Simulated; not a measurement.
## LuAlO3 (Pnma): the HSE06 gap against the k mesh of the hybrid

How far can the k mesh of the hybrid be lowered for the gap of LuAlO3 (Pnma)?

Calculated with the unnamed code; DFT, HSE06, plane waves, PAW.

**1. Starting point**

The structure is orthorhombic, space group Pnma (No. 62). Conventional cell: a = 5.362 Å, b = 7.360 Å, c = 5.120 Å, α = 90.00°, β = 90.00°, γ = 90.00°. Nearest to Lu lie 8 O at 2.19 to 2.59 Å. Al has 6 O at 1.92 to 1.94 Å nearest. Nearest to O lie 2 Al at 1.92 Å and 2 Lu at 2.19 to 2.25 Å. Nearest to O lie 2 Al at 1.92 to 1.94 Å and 3 Lu at 2.23 to 2.59 Å. Farther neighbours and most contacts between anions are not listed.

The cell and positions are those that the Materials Project relaxed with its own functionals (PBE, PBE+U or r2SCAN), kept fixed. Spin-orbit coupling is left out unless a step names it. The default PAW set here is soft_2. Its files were made with PBE.

**2. k mesh of the hybrid: 2×2×2**

input.yaml reads:

```yaml
crystal:
  lattice:
    - [5.361787, 0.0, 0.0]
    - [0.0, 7.36044, 0.0]
    - [0.0, 0.0, 5.119996]
  atoms:
    - { symbol: Lu, position: [0.936424, 0.75, 0.017124] }
    - { symbol: Lu, position: [0.436424, 0.75, 0.482876] }
    - { symbol: Lu, position: [0.563576, 0.25, 0.517124] }
    - { symbol: Lu, position: [0.063576, 0.25, 0.982876] }
    - { symbol: Al, position: [0.5, 0.0, 0.0] }
    - { symbol: Al, position: [0.5, 0.5, 0.0] }
    - { symbol: Al, position: [0.0, 0.0, 0.5] }
    - { symbol: Al, position: [0.0, 0.5, 0.5] }
    - { symbol: O, position: [0.46717, 0.25, 0.102102] }
    - { symbol: O, position: [0.200364, 0.552919, 0.198775] }
    - { symbol: O, position: [0.200364, 0.947081, 0.198775] }
    - { symbol: O, position: [0.700364, 0.947081, 0.301225] }
    - { symbol: O, position: [0.700364, 0.552919, 0.301225] }
    - { symbol: O, position: [0.96717, 0.25, 0.397898] }
    - { symbol: O, position: [0.03283, 0.75, 0.602102] }
    - { symbol: O, position: [0.299636, 0.052919, 0.698775] }
    - { symbol: O, position: [0.299636, 0.447081, 0.698775] }
    - { symbol: O, position: [0.799636, 0.052919, 0.801225] }
    - { symbol: O, position: [0.799636, 0.447081, 0.801225] }
    - { symbol: O, position: [0.53283, 0.75, 0.897898] }
kpoints:
  mp_grid: { grid: [2, 2, 2] }
  band_path:
    path:
      - [0.0, 0.0, 0.0]
      - [0.5, 0.0, 0.0]
      - [0.5, 0.5, 0.0]
      - [0.0, 0.5, 0.0]
      - [0.0, 0.0, 0.5]
      - [0.5, 0.0, 0.5]
      - [0.5, 0.5, 0.5]
      - [0.0, 0.5, 0.5]
    npoints: 1
hamiltonian:
  xc: hse06
scf:
  occupations: { method: fixed }
  n_extra_bands: 10
output:
  eigenvalues: true
```

On the command line:

```
$ dft run input.yaml --threads 24 --pin off --max-ram 82944MiB --backend cuda --events-out ev --progress --plain --runs-dir out --devices 1 --max-vram 78GiB
```

Numbers of over 12 decimals in the logs are rounded to 6 here.

Log:

```text
scf.n_extra_bands = 10 over 92 filled bands (N_el = 184.0): the run solves 102 bands
exact exchange: scf.exx.singularity resolves to wigner_seitz, which cuts the screened interaction at the faces of the exchange supercell's Wigner-Seitz cell, so that each pair interacts once, at the shortest of its separations (the periodic images that this leaves out come, for a point-like exchange hole, to about 0.003 eV on a filled level). The cut falls within the interaction's reach, and what an exchange supercel [...]
GPUs: using 1 of 1 available (devices: 1).
Engine: dft, aarch64-unknown-linux-gnu
Pseudopotentials: kind: paw
Pseudopotential: Lu, paw, valence charge 25, recommended cutoff 420 eV (normal), Lu.paw
Pseudopotential: Al, paw, valence charge 3, recommended cutoff 420 eV (normal), Al.paw
Pseudopotential: O, paw, valence charge 6, recommended cutoff 420 eV (normal), O.paw
Functional definition: HSE06
  parameter a = 0.25
  parameter omega = 0.11/bohr
  exchange = pbe_x - a*pbe_x_sr(omega) + a*exact_x_sr(omega)
  correlation = pbe_c
davidson cushion auto → on  (no smearing: the cushion is to keep the highest requested band from converging to the state above it; pin scf.eigensolver.cushion to override)
[...]
Crystal: 20 atoms, lattice volume = 202.061 Å³
Basis set: ecut = 420 eV, 3969 PW (Γ)
Bands: 102, of which v1, the nominal top of the filled ones, is band 92 counted from 1 (91 counted from 0)
Symmetry: 8 space group operations
Space group: Pnma (ITA 62), of the structure as read, at distance tolerance 5.9e-5 Å
k-points: 8
Non-local potential: Lu, projectors of the file, l = 0: 3, l = 1: 2, l = 2: 2, l = 3: 3
Non-local potential: Al, projectors of the file, l = 0: 2, l = 1: 2, l = 2: 1
Non-local potential: O, projectors of the file, l = 0: 2, l = 1: 2, l = 2: 1
PAW form: soft (Blöchl's): semilocal exchange-correlation on the pseudo side does not see the compensation charge
PAW frozen core: Lu, regenerated for the run's functional, and the local potential with it (the file was generated under x = pbe(κ = 0.804, μ = 0.219515), c = pbe(β = 0.066725))
PAW frozen core: Al, regenerated for the run's functional, and the local potential with it (the file was generated under x = pbe(κ = 0.804, μ = 0.219515), c = pbe(β = 0.066725))
PAW frozen core: O, regenerated for the run's functional, and the local potential with it (the file was generated under x = pbe(κ = 0.804, μ = 0.219515), c = pbe(β = 0.066725))
PAW one-centre angular grid: Lu, 590 points (default); XC on 96 Gauss nodes
PAW one-centre angular grid: Al, 110 points (default); XC on 64 Gauss nodes
PAW one-centre angular grid: O, 110 points (default); XC on 96 Gauss nodes
Initial density: superposition of atomic densities (neutral atoms: chi_scale 0, normalization atom), corrected by the library's trained network
Initial wavefunctions: pseudopotential atomic-orbital guess
[...]
Functional: x = pbe(κ = 0.804, μ = 0.219515), c = pbe(β = 0.066725), warm-up for x = pbe(κ = 0.804, μ = 0.219515) + 0.25 (exact − pbe) at short range (hse, ω = 0.207870 Å⁻¹), c = pbe(β = 0.066725); HSE06 as pw.x's `hse` composes it (authors' and Libxc's form: `xc: wpbeh`)
[...]
hybrid outer 1: dexx = +9.635e-2 eV, tail = 2.18e-3 eV
[...]
SCF 3 converged in 4 iterations: F = -67924.780785 eV  dr2 = 1.83e-8
[...]
hybrid outer 2: dexx = +9.716e-6 eV, tail = 5.55e-7 eV, Δε = 8.31e-3 eV (about 3.22e-4 eV left of the loop's levels)
[...]
Frozen-core exchange: fock
Harris-Foulkes:  -67924.780782 eV  (|F-HF|=5.22e-8)
Internal energy: -67924.780782 eV  (E = F + TS)
E sigma→0 (E₀):  -67924.780782 eV
Fermi energy:    10.688584 eV
--- Per-component energies (eV) ---
  E_band       = 107.579007
  E_kinetic    = 3919.056898
  E_local      = -30163.698707  (includes V_loc(G=0)·N_el)
  E_nonlocal   = 2856.643520
  E_hartree    = 12604.915614
  E_xc         = -1549.628335
  E_vxc        = -1830.761788  (∫ρ·V_xc dr)
  E_exx        = -681.455932  (= α·E_x^exact, valence–valence)
  E_paw        = -32932.023528  (= ΣΔE_a)
  E_vpaw       = 1479.412848  (= ΣTr[D̂ρ^β])
  E_aug_tail   = 0.029751  (compensation charges beyond the density's cutoff)
  E_ewald      = -21984.846559
  E_core_change = 6.226496  (= ΣΔE_core)
  E_smearing   = -0.000000  (= −TS)
  E_closure    = -0.000000  (closes the sum)
  Σ components = -67924.780782   (vs F -67924.780782, Δ=0.00e0)
--- Band table (eV; the first three rows and the last of 8) ---
  k-point 0: bands = ["-44.5869", "-44.5823", "-44.5743", "-44.5699", "-14.4960", "-14.4721", "-14.4598", "-14.4080", "-14.3533", "-14.2149", "-14.1148", "-14.0803", "-14.0410", "-14.0386", "-14.0214", "-14.0032", "-9.1115", "-7.6633", "-7.5307", "-7.4069", "-7.3150", "-7.2859", "-7.1515", "-6.8756", "-6.7671", "-6.5993", "-6.5875", "-6.4510", "3.4868", "4.7739", "5.4997", "5.7634", "5.9750", "6.0655", "6.0676", "6.0 [...]
  k-point 1: bands = ["-44.5816", "-44.5816", "-44.5750", "-44.5750", "-14.3807", "-14.3807", "-14.3681", "-14.3681", "-14.3049", "-14.3049", "-14.2199", "-14.2199", "-14.1458", "-14.1458", "-14.0415", "-14.0415", "-8.1224", "-8.1224", "-7.4000", "-7.4000", "-7.1505", "-7.1505", "-6.9392", "-6.9392", "-6.8125", "-6.8125", "-6.7621", "-6.7621", "4.2895", "4.2895", "5.0546", "5.0546", "6.0832", "6.0832", "6.1425", "6.1 [...]
  k-point 2: bands = ["-44.5846", "-44.5846", "-44.5721", "-44.5721", "-14.4459", "-14.4459", "-14.4074", "-14.4074", "-14.3149", "-14.3149", "-14.1033", "-14.1033", "-14.0618", "-14.0618", "-14.0297", "-14.0297", "-8.6022", "-8.6022", "-7.3597", "-7.3597", "-7.1118", "-7.1118", "-7.0837", "-7.0837", "-6.6366", "-6.6366", "-6.5659", "-6.5659", "4.0302", "4.0302", "5.7535", "5.7535", "5.8402", "5.8402", "6.1919", "6.1 [...]
  k-point 7: bands = ["-44.5783", "-44.5783", "-44.5783", "-44.5783", "-14.5229", "-14.5229", "-14.5229", "-14.5229", "-14.2019", "-14.2019", "-14.2019", "-14.2019", "-14.0083", "-14.0083", "-14.0083", "-14.0083", "-7.5871", "-7.5871", "-7.5871", "-7.5871", "-7.2027", "-7.2027", "-7.2027", "-7.2027", "-6.8157", "-6.8157", "-6.8157", "-6.8157", "5.1228", "5.1228", "5.1228", "5.1228", "6.2097", "6.2097", "6.2097", "6.2 [...]
```

Wall time 8.4 s (1 × NVIDIA GB200 (shared by 2 runs) with 24 threads of Arm Neoverse V2, shared host); peak memory 1.6 GiB; 53 s of CPU time.

This step gave:

| Item | Value |
| --- | --- |
| gap | 7.529 eV |
| valence top at | Γ |
| conduction bottom at | Γ |
| least direct gap | 7.529 eV |
| exact-exchange fraction | 0.25 |

The gap is direct, at Γ.

**3. k mesh of the hybrid: 4×4×4**

Edit input.yaml of step 2 so:

```diff
@@ -27,3 +27,3 @@
 kpoints:
-  mp_grid: { grid: [2, 2, 2] }
+  mp_grid: { grid: [4, 4, 4] }
   band_path:
```

Log:

```text
[...]
GPUs: using 1 of 1 available (devices: 1).
[...]
concurrent solve slots: 14 of 24 are kept, ahead of what memory takes: no pass of the eigensolver takes more rounds on 14
[...]
Crystal: 20 atoms, lattice volume = 202.061 Å³
Basis set: ecut = 420 eV, 3969 PW (Γ)
Bands: 102, of which v1, the nominal top of the filled ones, is band 92 counted from 1 (91 counted from 0)
[... 1 set-up line as in the run before ...]
[...]
k-points: 27 of 64
[...]
SCF 1 stopped early in 3 iterations: F = -67924.372290 eV  dr2 = 8.28e-4
[...]
hybrid outer 1: dexx = +9.692e-2 eV, tail = 2.20e-3 eV
[...]
SCF 3 converged in 4 iterations: F = -67924.820874 eV  dr2 = 1.94e-8
[...]
Frozen-core exchange: fock
[...]
Internal energy: -67924.820872 eV  (E = F + TS)
E sigma→0 (E₀):  -67924.820872 eV
Fermi energy:    10.685481 eV
[...]
--- Band table (eV; the first three rows and the last of 27) ---
[...]
```

Run time: 29 s. Hardware: 1 × NVIDIA GB200 (shared by 2 runs) with 24 threads; peak memory 2.7 GiB; 5.1 min of CPU time.

This step gave:

| Quantity | Value |
| --- | --- |
| gap | 7.525 eV |
| valence top at | Γ |
| conduction bottom at | Γ |
| least direct gap | 7.525 eV |

The gap is 7.525 eV, −0.003 eV from the run before at this level.

**4. The series**

Differences are against the last row; a negative gap means that bands overlap, and a run with a band path holds that path's time. Times are wall times on 1 × NVIDIA GB200 (shared by 2 runs) with 24 threads of Arm Neoverse V2, shared host, good to a factor of about two.

| k mesh of the hybrid | gap (eV) | direct gap (eV) | gap error (eV) | energy error (meV/atom) | irreducible k | time |
| --- | --- | --- | --- | --- | --- | --- |
| 2×2×2 | 7.529 | 7.529 | +0.003 | +2.0 | 8 | 8.4 s |
| 4×4×4 | 7.525 | 7.525 | +0.000 | +0.0 | 27 | 29 s |

**5. Outcome**

| Quantity | Value |
| --- | --- |
| 2×2×2 | 7.529 eV |
| 4×4×4 | 7.525 eV |

The gap holds to 0.02 eV from 2×2×2 on, the cheapest setting tried. At 2×2×2 the gap is off by +0.003 eV and the energy by +2 meV/atom. The gap is read over the mesh and added points near the edges, so meshes differ mainly through the density and, for a hybrid, the exchange operator.

[Paths, hosts, dates, memory and timing lines, banners, echoed tables and standing remarks are left out of the program output.]

[Logs are printed without paths, hosts, clocks, repeated set-up lines and the standing remarks that a program may print on its own settings, such as how far it seeks lower states.]

[Runs of the session that timed out or met a known fault of the program may be left out.]

[Cells called generated may have been cut or substituted from an entry of the Crystallography Open Database or the Materials Project.]

[Hosts, paths, dates, database ids (printed as entryN), source tags and the programs' standing remarks are cut or masked in the printed files.]
